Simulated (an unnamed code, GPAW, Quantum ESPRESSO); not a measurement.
# The (110) face of bcc Na (4-atom slab): surface electronic structure, part 3 of 6

Wanted: the bands by layer, the work function or ionisation potential, and valence spectra of the (110) face of bcc Na (4-atom slab).

unnamed code, Quantum ESPRESSO 7.5 and GPAW 26.7.0; DFT, PBE, plane-wave PAW, default files, scalar-relativistic (the session's first sound run).

So far, work function, upper face (eV): step 3 (relaxation) 2.84; step 4 (layer-resolved bands, DOS and potential) 2.83.

### 5. Quantum ESPRESSO: self-consistent run

This step: DFT, PBE, plane waves, ultrasoft GBRV pseudopotentials, scalar-relativistic (Quantum ESPRESSO 7.5).

The main run's cell is run in Quantum ESPRESSO, with other potentials, to see which digits hang on the program.

The input, scf.in:

```
&control
  calculation = 'scf'
  prefix = 'pes'
  outdir = './tmp'
  pseudo_dir = './pp'
  tprnfor = .true.
/
&system
  ibrav = 0
  nat = 4
  ntyp = 1
  ecutwfc = 40.0
  ecutrho = 200.0
  occupations = 'smearing'
  nbnd = 28
  smearing = 'fd'
  degauss = 0.00367
/
&electrons
  conv_thr = 4e-09
  mixing_beta = 0.3
  electron_maxstep = 120
  mixing_mode = 'local-TF'
/
ATOMIC_SPECIES
Na 22.9898 na_pbe_v1.5.uspp.F.UPF
CELL_PARAMETERS angstrom
 3.708320779 -0.000000000 0.000000000
 -4.944427705 3.496238359 0.000000000
 0.000000000 0.000000000 23.083493711
ATOMIC_POSITIONS crystal
Na 1.000000000 1.000000000 0.689820983
Na 1.000000000 0.500000000 0.565584336
Na 1.000000000 1.000000000 0.434415664
Na 1.000000000 0.500000000 0.310179017
K_POINTS automatic
18 18 1 0 0 0
```

Run with:

```sh
> OMP_NUM_THREADS=1 mpirun -n 8 pw.x -nk 8 -in scf.in > scf.out
```

What it wrote:

```text
Program PWSCF v.7.5 starts

     This program is part of the open-source Quantum ESPRESSO suite
     for quantum simulation of materials; please cite
         "P. Giannozzi et al., J. Phys.:Condens. Matter 21 395502 (2009);
         "P. Giannozzi et al., J. Phys.:Condens. Matter 29 465901 (2017);
         "P. Giannozzi et al., J. Chem. Phys. 152 154105 (2020);
          URL
     in publications or presentations arising from this work. More details at

     Parallel version (MPI & OpenMP), running on       8 processor cores
     Number of MPI processes:                 8
     Threads/MPI process:                     1

     MPI processes distributed on     1 nodes
     178537 MiB available memory on the printing compute node when the environment starts

     Current dimensions of program PWSCF are:
     Max number of different atomic species (ntypx) = 10
     Max number of k-points (npk) =  40000
     Max angular momentum in pseudopotentials (lmaxx) =  4
     Message from routine setup:
     using ibrav=0 with symmetry is DISCOURAGED, use correct ibrav instead

     K-points division:     npool     =       8
     Subspace diagonalization in iterative solution of the eigenvalue problem:
     a serial algorithm will be used

     G-vector sticks info
     --------------------
     sticks:   dense  smooth     PW     G-vecs:    dense   smooth      PW
     Sum         735     587    213                96479    68857   14545

     Using Slab Decomposition

     bravais-lattice index     =            0
     lattice parameter (alat)  =       7.0077  a.u.
     unit-cell volume          =    2019.6517 (a.u.)^3
     number of atoms/cell      =            4
     number of atomic types    =            1
     number of electrons       =        36.00
     number of Kohn-Sham states=           28
     kinetic-energy cutoff     =      40.0000  Ry
     charge density cutoff     =     200.0000  Ry
     scf convergence threshold =      4.0E-09
     mixing beta               =       0.3000
     number of iterations used =            8  local-TF  mixing
     Exchange-correlation=  SLA  PW   PBX  PBC
                           (   1   4   3   4   0   0   0)

     celldm(1)=   7.007711  celldm(2)=   0.000000  celldm(3)=   0.000000
     celldm(4)=   0.000000  celldm(5)=   0.000000  celldm(6)=   0.000000

     crystal axes: (cart. coord. in units of alat)
               a(1) = (   1.000000  -0.000000   0.000000 )
               a(2) = (  -1.333333   0.942809   0.000000 )
               a(3) = (   0.000000   0.000000   6.224783 )

     reciprocal axes: (cart. coord. in units 2 pi/alat)
               b(1) = (  1.000000  1.414214 -0.000000 )
               b(2) = (  0.000000  1.060660 -0.000000 )
               b(3) = ( -0.000000 -0.000000  0.160648 )

     PseudoPot. # 1 for Na read from file:
     ./pp/na_pbe_v1.5.uspp.F.UPF
     Pseudo is Ultrasoft, Zval =  9.0
     Generated by new atomic code, or converted to UPF format
     Using radial grid of  819 points,  5 beta functions with:
                l(1) =   0
                l(2) =   0
                l(3) =   1
                l(4) =   1
                l(5) =   2
     Q(r) pseudized with  8 coefficients,  rinner =    1.250   1.250   1.250
                                                       1.250   1.250

     atomic species   valence    mass     pseudopotential
     Na                9.00    22.98980     Na( 1.00)

      4 Sym. Ops., with inversion, found ( 2 have fractional translation)

   Cartesian axes

     site n.     atom                  positions (alat units)
         1        Na     tau(   1) = (  -0.3333333   0.9428090   4.2939862  )
         2        Na     tau(   2) = (   0.3333333   0.4714045   3.5206400  )
         3        Na     tau(   3) = (  -0.3333333   0.9428090   2.7041434  )
         4        Na     tau(   4) = (   0.3333333   0.4714045   1.9307972  )

     number of k points=   164  Fermi-Dirac smearing, width (Ry)=  0.0037

     Number of k-points >= 100: set verbosity='high' to print them.

     Dense  grid:    96479 G-vectors     FFT dimensions: (  32,  54, 200)

     Smooth grid:    68857 G-vectors     FFT dimensions: (  30,  48, 180)

     Initial potential from superposition of free atoms

     starting charge      35.9748, renormalised to      36.0000

     negative rho (up, down):  4.691E-04 0.000E+00
     Starting wfcs are   20 randomized atomic wfcs +    8 random wfcs

     Self-consistent Calculation

     iteration #  1     ecut=    40.00 Ry     beta= 0.30
     Davidson diagonalization with overlap
     ethr =  1.00E-02,  avg # of iterations =  7.8

     Threshold (ethr) on eigenvalues was too large:
     Diagonalizing with lowered threshold

     Davidson diagonalization with overlap
     ethr =  2.51E-04,  avg # of iterations =  3.8

     negative rho (up, down):  1.955E-05 0.000E+00

     total energy              =    -381.36567796 Ry
     estimated scf accuracy    <       0.09056668 Ry

     iteration #  2     ecut=    40.00 Ry     beta= 0.30
     Davidson diagonalization with overlap
     ethr =  2.52E-04,  avg # of iterations =  1.1

     total energy              =    -381.35148460 Ry
     estimated scf accuracy    <       0.06336873 Ry

     iteration #  3     ecut=    40.00 Ry     beta= 0.30
     Davidson diagonalization with overlap
     ethr =  1.76E-04,  avg # of iterations =  5.2

     total energy              =    -381.35766814 Ry
     estimated scf accuracy    <       0.00245149 Ry

     iteration #  4     ecut=    40.00 Ry     beta= 0.30
     Davidson diagonalization with overlap
     ethr =  6.81E-06,  avg # of iterations =  7.2

     total energy              =    -381.35826201 Ry
     estimated scf accuracy    <       0.00593280 Ry

     iteration #  5     ecut=    40.00 Ry     beta= 0.30
     Davidson diagonalization with overlap
     ethr =  6.81E-06,  avg # of iterations =  1.0

     total energy              =    -381.35833754 Ry
     estimated scf accuracy    <       0.00554085 Ry

     iteration #  6     ecut=    40.00 Ry     beta= 0.30
     Davidson diagonalization with overlap
     ethr =  6.81E-06,  avg # of iterations =  1.0

     total energy              =    -381.35747051 Ry
     estimated scf accuracy    <       0.00597851 Ry

     iteration #  7     ecut=    40.00 Ry     beta= 0.30
     Davidson diagonalization with overlap
     ethr =  6.81E-06,  avg # of iterations =  4.2

     total energy              =    -381.35753807 Ry
     estimated scf accuracy    <       0.00132424 Ry

     iteration #  8     ecut=    40.00 Ry     beta= 0.30
     Davidson diagonalization with overlap
     ethr =  3.68E-06,  avg # of iterations =  4.3

     total energy              =    -381.35744433 Ry
     estimated scf accuracy    <       0.00046197 Ry

     iteration #  9     ecut=    40.00 Ry     beta= 0.30
     Davidson diagonalization with overlap
     ethr =  1.28E-06,  avg # of iterations =  5.1

     total energy              =    -381.35753965 Ry
     estimated scf accuracy    <       0.00012484 Ry

     iteration # 10     ecut=    40.00 Ry     beta= 0.30
     Davidson diagonalization with overlap
     ethr =  3.47E-07,  avg # of iterations =  3.9

     negative rho (up, down):  8.261E-06 0.000E+00

     total energy              =    -381.35755742 Ry
     estimated scf accuracy    <       0.00001586 Ry

     iteration # 11     ecut=    40.00 Ry     beta= 0.30
     Davidson diagonalization with overlap
     ethr =  4.41E-08,  avg # of iterations =  5.7

     negative rho (up, down):  5.681E-06 0.000E+00

     total energy              =    -381.35755979 Ry
     estimated scf accuracy    <       0.00000184 Ry

     iteration # 12     ecut=    40.00 Ry     beta= 0.30
     Davidson diagonalization with overlap
     ethr =  5.12E-09,  avg # of iterations =  2.0

     negative rho (up, down):  2.269E-05 0.000E+00

     total energy              =    -381.35755993 Ry
     estimated scf accuracy    <       0.00000045 Ry

     iteration # 13     ecut=    40.00 Ry     beta= 0.30
     Davidson diagonalization with overlap
     ethr =  1.26E-09,  avg # of iterations =  2.1

     negative rho (up, down):  3.125E-07 0.000E+00

     total energy              =    -381.35755988 Ry
     estimated scf accuracy    <       0.00000004 Ry

     iteration # 14     ecut=    40.00 Ry     beta= 0.30
     Davidson diagonalization with overlap
     ethr =  1.11E-10,  avg # of iterations =  2.3

     total energy              =    -381.35755999 Ry
     estimated scf accuracy    <       0.00000001 Ry

     iteration # 15     ecut=    40.00 Ry     beta= 0.30
     Davidson diagonalization with overlap
     ethr =  4.05E-11,  avg # of iterations =  2.4

     negative rho (up, down):  3.018E-08 0.000E+00

     End of self-consistent calculation

     Number of k-points >= 100: set verbosity='high' to print the bands.

     the Fermi energy is    -0.5526 ev

!    total energy              =    -381.35756003 Ry
     estimated scf accuracy    <          3.4E-09 Ry
     smearing contrib. (-TS)   =      -0.00120543 Ry
     internal energy E=F+TS    =    -381.35635460 Ry

     The total energy is F=E-TS. E is the sum of the following terms:
     one-electron contribution =   -1010.45413809 Ry
     hartree contribution      =     503.73813522 Ry
     xc contribution           =     -57.19292637 Ry
     ewald contribution        =     182.55257463 Ry

     convergence has been achieved in  15 iterations

     Forces acting on atoms (cartesian axes, Ry/au):

     atom    1 type  1   force =     0.00000000    0.00000000    0.00017089
     atom    2 type  1   force =     0.00000000    0.00000000   -0.00169985
     atom    3 type  1   force =     0.00000000    0.00000000    0.00169985
     atom    4 type  1   force =     0.00000000    0.00000000   -0.00017089

     Total force =     0.002416     Total SCF correction =     0.000093

     XML data file, charge density, pseudopotentials, collected wavefunctions

     Called by init_run:

     Called by electrons:

     Called by c_bands:

     Called by *egterg:

     Called by h_psi:

     General routines

     Parallel routines

=------------------------------------------------------------------------------=
   JOB DONE.
=------------------------------------------------------------------------------=
```

Numbers from this step:

| Property | Result |
| --- | --- |
| free energy | -5188.6339 eV |
| Fermi energy | -0.5526 eV |

### 6. Quantum ESPRESSO: planar potential

pp.x writes the bare plus Hartree potential and average.x takes its planar mean, whose flat part in the vacuum is the vacuum level.

The input, pp.in:

```
&inputpp
  prefix = 'pes'
  outdir = './tmp'
  filplot = 'v.dat'
  plot_num = 11
/
```

The input, average.in:

```
1
v.dat
1.0
400
3
3.779
```

Run with:

```sh
> OMP_NUM_THREADS=1 pp.x -in pp.in > pp.out
> OMP_NUM_THREADS=1 average.x < average.in > average.out
```

What it wrote:

```text
[banner, memory and clock lines left out]
Program POST-PROC v.7.5 starts

          URL

     ./tmp/pes.save/

     IMPORTANT: XC functional enforced from input :
     Exchange-correlation= PBE
                           (   1   4   3   4   0   0   0)
     Any further DFT definition will be discarded
     Please, verify this is what you really want

     G-vector sticks info

     negative rho (up, down):  3.018E-08 0.000E+00

     Calling punch_plot, plot_num =  11
     Writing data to file  v.dat
     Message from routine chdens:
     namelist plot not found or invalid, exiting
```

This step gave:

- work function, upper face: 2.832 eV
- work function, lower face: 2.832 eV

The planar mean, electrostatic potential oscillates, so the rows of the table below give means over windows of 2.89 Å about each position, cut where the curve ends. Its maxima inside the range that stand out by 2 % of the span (Å: eV): 7.2: 23.1, 8.6: 1.71, 10.0: 23.1, 11.5: 1.92, 13.0: 23.1, 14.5: 1.71, 15.9: 23.1. Its minima: 6.3: 0.263, 8.0: 0.603, 9.2: 0.530, 10.8: 0.608, 12.3: 0.608, 13.9: 0.530, 15.1: 0.603, 16.7: 0.263.

From the Fermi level. Table of planar mean, electrostatic potential by z; means over each step:

| z (Å) | planar mean, electrostatic potential (eV) |
| --- | --- |
| 1.45 | 2.83 |
| 4.33 | 2.60 |
| 7.22 | 7.14 |
| 10.11 | 7.27 |
| 13.00 | 7.27 |
| 15.89 | 7.14 |
| 18.78 | 2.62 |
| 21.67 | 2.83 |

[end of part 3 of 6]

[Logs are printed without paths, hosts, clocks, repeated set-up lines and the standing remarks that a program may print on its own settings, such as how far it seeks lower states.]

[Hosts, paths, dates, database ids (printed as entryN), source tags and the programs' standing remarks are cut or masked in the printed files.]

[Maps of the electrostatic potential energy from the unnamed code leave out the sawtooth potential of an applied field or a dipole correction, so their vacuum need not be flat; work functions include it.]
